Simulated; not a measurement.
NiO2 (P-3m1): the cell at rest. It takes space group P-3m1 (No. 164, trigonal). The conventional cell has a = 2.784 Å, b = 2.784 Å, c = 4.920 Å, α = 90.00°, β = 90.00°, γ = 120.00°. Nearest to Ni lie 6 O at 1.86 Å. O has 3 Ni at 1.86 Å nearest. Farther neighbours and most contacts between anions are not listed. The calculation used DFT PBEsol, scalar-relativistic, plane waves, PAW, with cutoff 420 eV, 12×12×6 k-mesh, fixed occupations in one of its runs. The space group after relaxation (within 0.01 Å) is P-3m1. The lattice constant a is 2.784 Å and the lattice constant b is 2.784 Å. The lattice constant c is 4.920 Å and the volume per atom is 11.0 Å³. The gap on the k-mesh is 1.05 eV. It took 3 runs, 2.4 min in all on 4 threads of Arm Neoverse N1, shared host (the runs of this entry). The largest force component left is 0.019 meV/Å and the pressure is 0.004 GPa, within the tolerances set. The cell now holds 11.01 Å³/atom. The relaxation keeps the symmetry of its start, so it says nothing on stability against lower symmetry. This run has no spin polarisation, although Ni can carry a moment.

```
Ni O
1.0
     2.78429    0.00000    0.00000
    -1.39215    2.41127    0.00000
     0.00000    0.00000    4.91994
Ni O
1 2
Direct
  0.00000 0.00000 0.50000
  0.66667 0.33333 0.68965
  0.33333 0.66667 0.31035
```

[Logs are printed without paths, hosts, clocks, repeated set-up lines and the standing remarks that a program may print on its own settings, such as how far it seeks lower states.]

[Hosts, paths, dates, database ids (printed as entryN), source tags and the programs' standing remarks are cut or masked in the printed files.]
